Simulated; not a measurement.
# F_N in GaN (F-43m), charge +1, part 2 of 2

One charge state (+1) of a substitutional impurity in GaN (F-43m), run in a cell of 54 host atoms with 1 N taken out and 1 F put in.

Plane-wave PAW DFT, r2SCAN; relaxation and single points of a defect supercell at fixed charge in a uniform background.

So far: Starting point; Geometry, r2SCAN.

## 3. Single point on the relaxed structure

Level of this step: plane-wave PAW DFT, r2SCAN; single point of a charged defect supercell on the structure relaxed with r2SCAN; PAW set soft_1.

This run also reports how far each state near the gap is spread, and the spin density at the nuclei.

qp1_M1.point/input.yaml reads:

```yaml
crystal:
  checkpoint: "../qp1_M1.relax.run"
  host: checkpoint
total_charge: 1
basis:
  ecutwfc: 500
  xc_grid: 2
hamiltonian:
  xc: r2scan
  pseudopotentials: { kind: paw, paw: { folder: soft_1 } }
kpoints:
  mp_grid: { grid: [2, 2, 2], shift: [0.5, 0.5, 0.5] }
magnetization:
  spin_polarized: true
  initial_magnetization: 1
  spin_locking: { lock_magnetization: hard }
scf:
  occupations: { method: fixed }
  max_iter: 60
output:
  forces: true
  eigenvalues: true
  charged_corrections:
    epsilon: 6.0
    static_epsilon: 10.56
    defect_position: [0.416667, 0.416667, 0.416667]
  eigenstates: { localisation: true }
  populations: true
  efg: {}
checkpoint:
  read: "../qp1_M1.relax.run"
  write: "../qp1_M1.point.run"
  compress: false
  write_wavefunctions: false
  write_every: 100000
```

Command:

```console
$ dft run input.yaml --threads 4 --pin off --max-ram 15073MiB --backend cpu --events-out ev --progress --plain --runs-dir out
```

Numbers of over 12 decimals in the logs are rounded to 6 here.

Log:

```text
[...]
crystal.checkpoint: the structure is that of <dir>, a `relax` run, at its step 9: its result, under r2scan at a charge of 1 e; 54 atoms read, 0 with a starting moment; crystal.structure_sha256 for this input is
[...]
Crystal: 54 atoms, lattice volume = 614.353 Å³
Basis set: ecut = 500 eV, 15593 PW (Γ), exchange–correlation on 144×144×144 points (8 copies of the dense FFT grid, shifted against one another)
Bands: 298, of which v1, the nominal top of the filled ones, is band 244 counted from 1 (243 counted from 0)
Symmetry: 1 space group operations
[...]
k-points: 4 of 8 (time reversal used)
[...]
Stability of the state it starts from, as read at its close in the collinear treatment: not read, because the mixer in use, unlike msr1, does not test its closes by its own steps (another_mixer); its run was given moments
Starting moments: Σ|m| = 1 μB on 54 of 54 sites; this step starts from the density that it was given
[...]
SCF iter   1: F=—  HF=-113195.089682 eV  |F-HF|=—  |Δ(HF+E_count)|=         —  Δρ=1.60e-6 (↑1.60e-6 ↓1.60e-6)  dr2=4.62e-8  dr2_τ=5.98e-10  dr2_m=3.94e-12  M=1.000 μB ∫|m|=1.100 μB  β_m=1.20  ethr=3.00e-11  ⟨swp⟩=3.0  Hψ=5886  notcnv=0
[...]
SCF iter   2: F=-113195.089682 eV  HF=-113195.089682 eV  |F-HF|=2.15e-8  |Δ(HF+E_count)|=   2.38e-8  Δρ=1.22e-6 (↑1.22e-6 ↓1.22e-6)  dr2=2.90e-8  dr2_τ=3.36e-10  dr2_m=2.59e-12  M=1.000 μB ∫|m|=1.100 μB  ethr=9.49e-12  ⟨swp⟩=2.5  Hψ=4368  notcnv=0
SCF 1 converged in 2 iterations: F = -113195.089682 eV  dr2 = 2.90e-8
[...]
this state was not tested for a lower state beside it, because the mixer in use, unlike msr1, does not test its closes by its own steps (another_mixer; see scf.mixing.algorithm and scf.lower_state_search)
SCF converged after 2 iterations
Magnetization: 1.0000 μB (244.0000 up, 243.0000 down)
Absolute magnetization: 1.0945 μB (∫|ρ↑−ρ↓|, with the PAW one-centre terms)
[...]
Per-site moments (μB) at R_I (Å): [(0.00013627, 0.802182), (0.00163534, 0.803162), (0.00181392, 0.800852), [... 51 left out ...]
Free energy (F): -113195.089682 eV
[...]
Internal energy: -113195.089682 eV  (E = F + TS)
E sigma→0 (E₀):  -113195.089682 eV
Fermi energy:    11.692315 (↑ 11.692315, ↓ 9.330440) eV
[...]
--- Forces (eV/Å), atoms counted from 1 ---
  atom   1  Ga    -0.00013986    -0.00027064    -0.00002909
  atom   2  N      0.00063682     0.00045001     0.00015628
  [... 9 atoms left out ...]
  atom  12  N      0.00047575     0.00033241    -0.00152334
  [... 3 atoms left out ...]
  atom  16  N     -0.00092158    -0.00034373     0.00092886
  [... 10 atoms left out ...]
  atom  27  Ga    -0.00227640    -0.00194714     0.00020902
  atom  28  F     -0.00173880    -0.00071050     0.00074139
  atom  29  Ga     0.00143572     0.00137935     0.00161378
  [... 2 atoms left out ...]
  atom  32  N      0.00065961     0.00029428    -0.00137404
  atom  33  Ga     0.00237872    -0.00092217     0.00256810
  [... 6 atoms left out ...]
  atom  40  N      0.00053523    -0.00152642     0.00084673
  [... 3 atoms left out ...]
  atom  44  N      0.00084570     0.00054806    -0.00181087
  atom  45  Ga    -0.00145809     0.00241305     0.00280279
  [... 9 atoms left out ...]
  max |Σ_I F_I| component: 7.63e-3 eV/Å
--- PAW observables at the nuclei: V_zz in 10²¹ V/m², potentials from the cell's mean, atoms counted from 1 ---
  [... 22 lines on atoms farther from the defect left out ...]
  atom  12  N  V_zz =    +0.739393   η = 0.9849   by run symmetry: allowed
            electrostatic potential = -517.658880 V   contact ρ = 1412.441948 e/Å³   contact ρ_s (e/Å³): all electrons +0.165598, valence +0.177078
  [... 6 lines on atoms farther from the defect left out ...]
  atom  16  N  V_zz =    +0.739920   η = 0.9836   by run symmetry: allowed
[...]
atom  27  Ga V_zz =    +8.779836   η = 0.0003   by run symmetry: allowed
[...]
atom  28  F  V_zz =   -10.212046   η = 0.0009   by run symmetry: allowed
[...]
atom  29  Ga V_zz =   +19.370510   η = 0.0281   by run symmetry: allowed
[...]
atom  32  N  V_zz =    +0.740901   η = 0.9825   by run symmetry: allowed
[...]
atom  33  Ga V_zz =   +19.361008   η = 0.0283   by run symmetry: allowed
[...]
atom  40  N  V_zz =    +0.740593   η = 0.9825   by run symmetry: allowed
[...]
atom  44  N  V_zz =    +0.741108   η = 0.9820   by run symmetry: allowed
[...]
atom  45  Ga V_zz =   +19.360751   η = 0.0283   by run symmetry: allowed
[...]
--- Charged-cell corrections in eV (Makov–Payne, q = +1.000 e, ε = 6.000 of the electrons, 10.560 with the ions) ---
[...]
E_corr1          = +0.407697  (monopole, q²α_M/2εL)
  F Makov-Payne    = n/a  (the rows are of the electrons' constant alone; dft place-levels tells what screens the charge)
[...]
--- Band table (eV; the first three rows and the last of 8) ---
[...]
[... further k-points left out ...]
--- Löwdin populations: 54 sites ---
  site symbol       q [e]    m [muB]
     0     Ga     12.1513     0.0010
     1      N      5.7956     0.0016
  [... 9 atoms left out ...]
    11      N      5.7939     0.0153
  [... 3 atoms left out ...]
    15      N      5.7939     0.0153
  [... 10 atoms left out ...]
    26     Ga     12.3594     0.4050
    27      F      7.4002     0.0493
    28     Ga     12.1014     0.0478
  [... 2 atoms left out ...]
    31      N      5.7939     0.0153
    32     Ga     12.1015     0.0479
  [... 6 atoms left out ...]
    39      N      5.7939     0.0153
  [... 3 atoms left out ...]
    43      N      5.7939     0.0153
    44     Ga     12.1016     0.0480
  [... 9 atoms left out ...]
  spilling = 0.001633 (of n_electrons = 487.000000)
```

Run time: 2 min. Hardware: 4 threads of Intel Xeon Platinum 8375C at 2.90GHz (Ice Lake), shared host; peak memory 4.8 GiB.

From eigenstates.tsv, first k-point; energies on the run's zero. The participation number counts the atoms that a state is spread over, of 54; bands count from 0.

```
spin  band  energy (eV)  occupation  participation  largest share on  share
down   237        8.626        1.00           26.6                N4   0.09
down   238        8.652        1.00           33.2               N10   0.04
down   239        8.867        1.00           33.9               N42   0.04
down   240        8.867        1.00           33.9               N50   0.05
down   241        9.330        1.00           29.3                N6   0.05
down   242        9.330        1.00           29.3               N14   0.05
down   243       11.839        0.00           30.8              Ga27   0.09
down   244       12.950        0.00           29.1              Ga27   0.11
down   245       13.832        0.00           42.5              Ga27   0.07
down   246       14.045        0.00           44.0              Ga29   0.05
down   247       14.046        0.00           44.0              Ga45   0.05
  up   238        8.634        1.00           33.3                N4   0.04
  up   239        8.844        1.00           34.1               N42   0.04
  up   240        8.844        1.00           34.1               N50   0.04
  up   241        9.312        1.00           29.3                N6   0.05
  up   242        9.312        1.00           29.3               N14   0.05
  up   243       11.277        1.00           12.3              Ga27   0.22
  up   244       12.615        0.00           40.8              Ga27   0.09
  up   245       13.683        0.00           33.2              Ga27   0.08
  up   246       13.984        0.00           42.8              Ga45   0.06
  up   247       13.984        0.00           42.8              Ga33   0.06
  up   248       14.163        0.00           49.4              Ga27   0.04
```

Under r2SCAN at the first k-point of a 2×2×2 shifted mesh, the highest filled state is spin up, spread over 12 of 54 atoms, and the lowest empty one, 0.56 eV above it, is spin down, spread over 31 of 54 atoms.

Valence electrons by atom (Löwdin), nearest atoms first, with the excess over far atoms of the same element, which can also hold differences between inequivalent host sites (the log counts sites from 0):

| atom | distance from the centre (Å) | electrons | excess |
| --- | --- | --- | --- |
| F28 | 0.51 | 7.400 | - |
| Ga27 | 2.04 | 12.359 | 0.205 |
| Ga33 | 2.15 | 12.102 | -0.052 |
| Ga45 | 2.16 | 12.102 | -0.052 |
| Ga29 | 2.16 | 12.101 | -0.052 |
| N32 | 3.17 | 5.794 | -0.004 |
| N16 | 3.17 | 5.794 | -0.003 |
| N44 | 3.18 | 5.794 | -0.004 |

The largest moments in the atoms' spheres: Ga27 0.07, F28 0.05, N26 0.05, N22 0.05, N10 0.05, N40 0.01 μB.

Contact couplings A = (2/3) μ0 ge μB gN μN ρs / (2S h), for each element's most abundant magnetic isotope:

| atom | isotope | distance from the centre (Å) | contact spin density (e/Å³) | A (MHz) |
| --- | --- | --- | --- | --- |
| Ga27 | 69Ga | 2.04 | 11.7 | 1864.0 |
| F28 | 19F | 0.51 | 2.92 | 1823.2 |
| Ga45 | 69Ga | 2.16 | 0.646 | 103.0 |
| Ga33 | 69Ga | 2.15 | 0.644 | 102.7 |
| Ga29 | 69Ga | 2.16 | 0.641 | 102.2 |
| Ga25 | 69Ga | 4.90 | 0.618 | 98.5 |
| Ga21 | 69Ga | 4.90 | 0.618 | 98.5 |
| Ga9 | 69Ga | 4.90 | 0.618 | 98.5 |
| Ga3 | 69Ga | 4.89 | 0.312 | 49.8 |
| Ga7 | 69Ga | 4.90 | 0.312 | 49.8 |

From the caveats of place-levels on the r2SCAN run of this state at a 2×2×2 shifted mesh, each cut to its opening words:

- charge +1 (1 μB): it parts from the run at its places by a charge that spreads by about 1.4 Å along one vector (1.3 Å or more is wide), by its potential at epsilon 6, taken for [...]
- charge +1 (1 μB): its alignment with the host at atomic sites is doubtful: the mean over the far sites moves by -0.1194 eV from their farther parts to their nearer, more than [...]
- charge +1 (1 μB): flagged: stability check not made

## 4. What came out

| Quantity | Value |
| --- | --- |
| charge | +1 |
| total moment | 1.00 μB, locked in the input |
| energy gained in the first finished relaxation of this state as set up | 2.58 eV, from the randomly displaced start |
| largest displacement from the ideal sites | 0.51 Å |
| neighbours of F28 | Ga 2.04, Ga 2.04, Ga 2.04, Ga 2.56, N 2.79, N 2.79, N 2.79 Å |
| move of F28 off its site | 0.51 Å |
| highest filled state at the first k-point | spin up, spread over 12 of 54 atoms |
| lowest empty state at the first k-point | 0.56 eV above it, spin down, spread over 31 of 54 atoms |

What this shows: At charge +1 the cell relaxes by 2.58 eV from its start (a figure that depends in part on that start) in its first finished relaxation; after the last one (r2SCAN) atoms stand up to 0.51 Å from the ideal sites; at the first k-point the highest filled state is spread over 12 of 54 atoms and the lowest empty one lies 0.56 eV above it. place-levels (r2SCAN) holds charge +1 at 1 μB, and puts (+2/+1) at 2.28 eV (no change of the lowest state) and (+1/0) at 1.92 eV (no change of the lowest state) above the valence top, with a gap of 2.17 eV. The energy fell by 2.584 eV from the randomly displaced start; against the sites as typed, F28 ends farthest off, by 0.51 Å, once the mean shift is taken out. Against a neutral run at the same places, place-levels reads the difference in charge as wide (1.39 Å where it is widest against the cell, wide from 1.35 Å); the carrier so read can be that of either run. Keep in mind: r2SCAN makes the gap too small and tends to spread out bound carriers.

[Logs are printed without paths, hosts, clocks, repeated set-up lines and the standing remarks that a program may print on its own settings, such as how far it seeks lower states.]

[Hosts, paths, dates, database ids (printed as entryN), source tags and the programs' standing remarks are cut or masked in the printed files.]

[A defect's name tells the site on which it was built; relaxed atoms can leave that site.]

[For some hosts the program warned that the k-mesh of the response run may be too coarse for force constants and the static dielectric constant; such warnings are not shown here.]
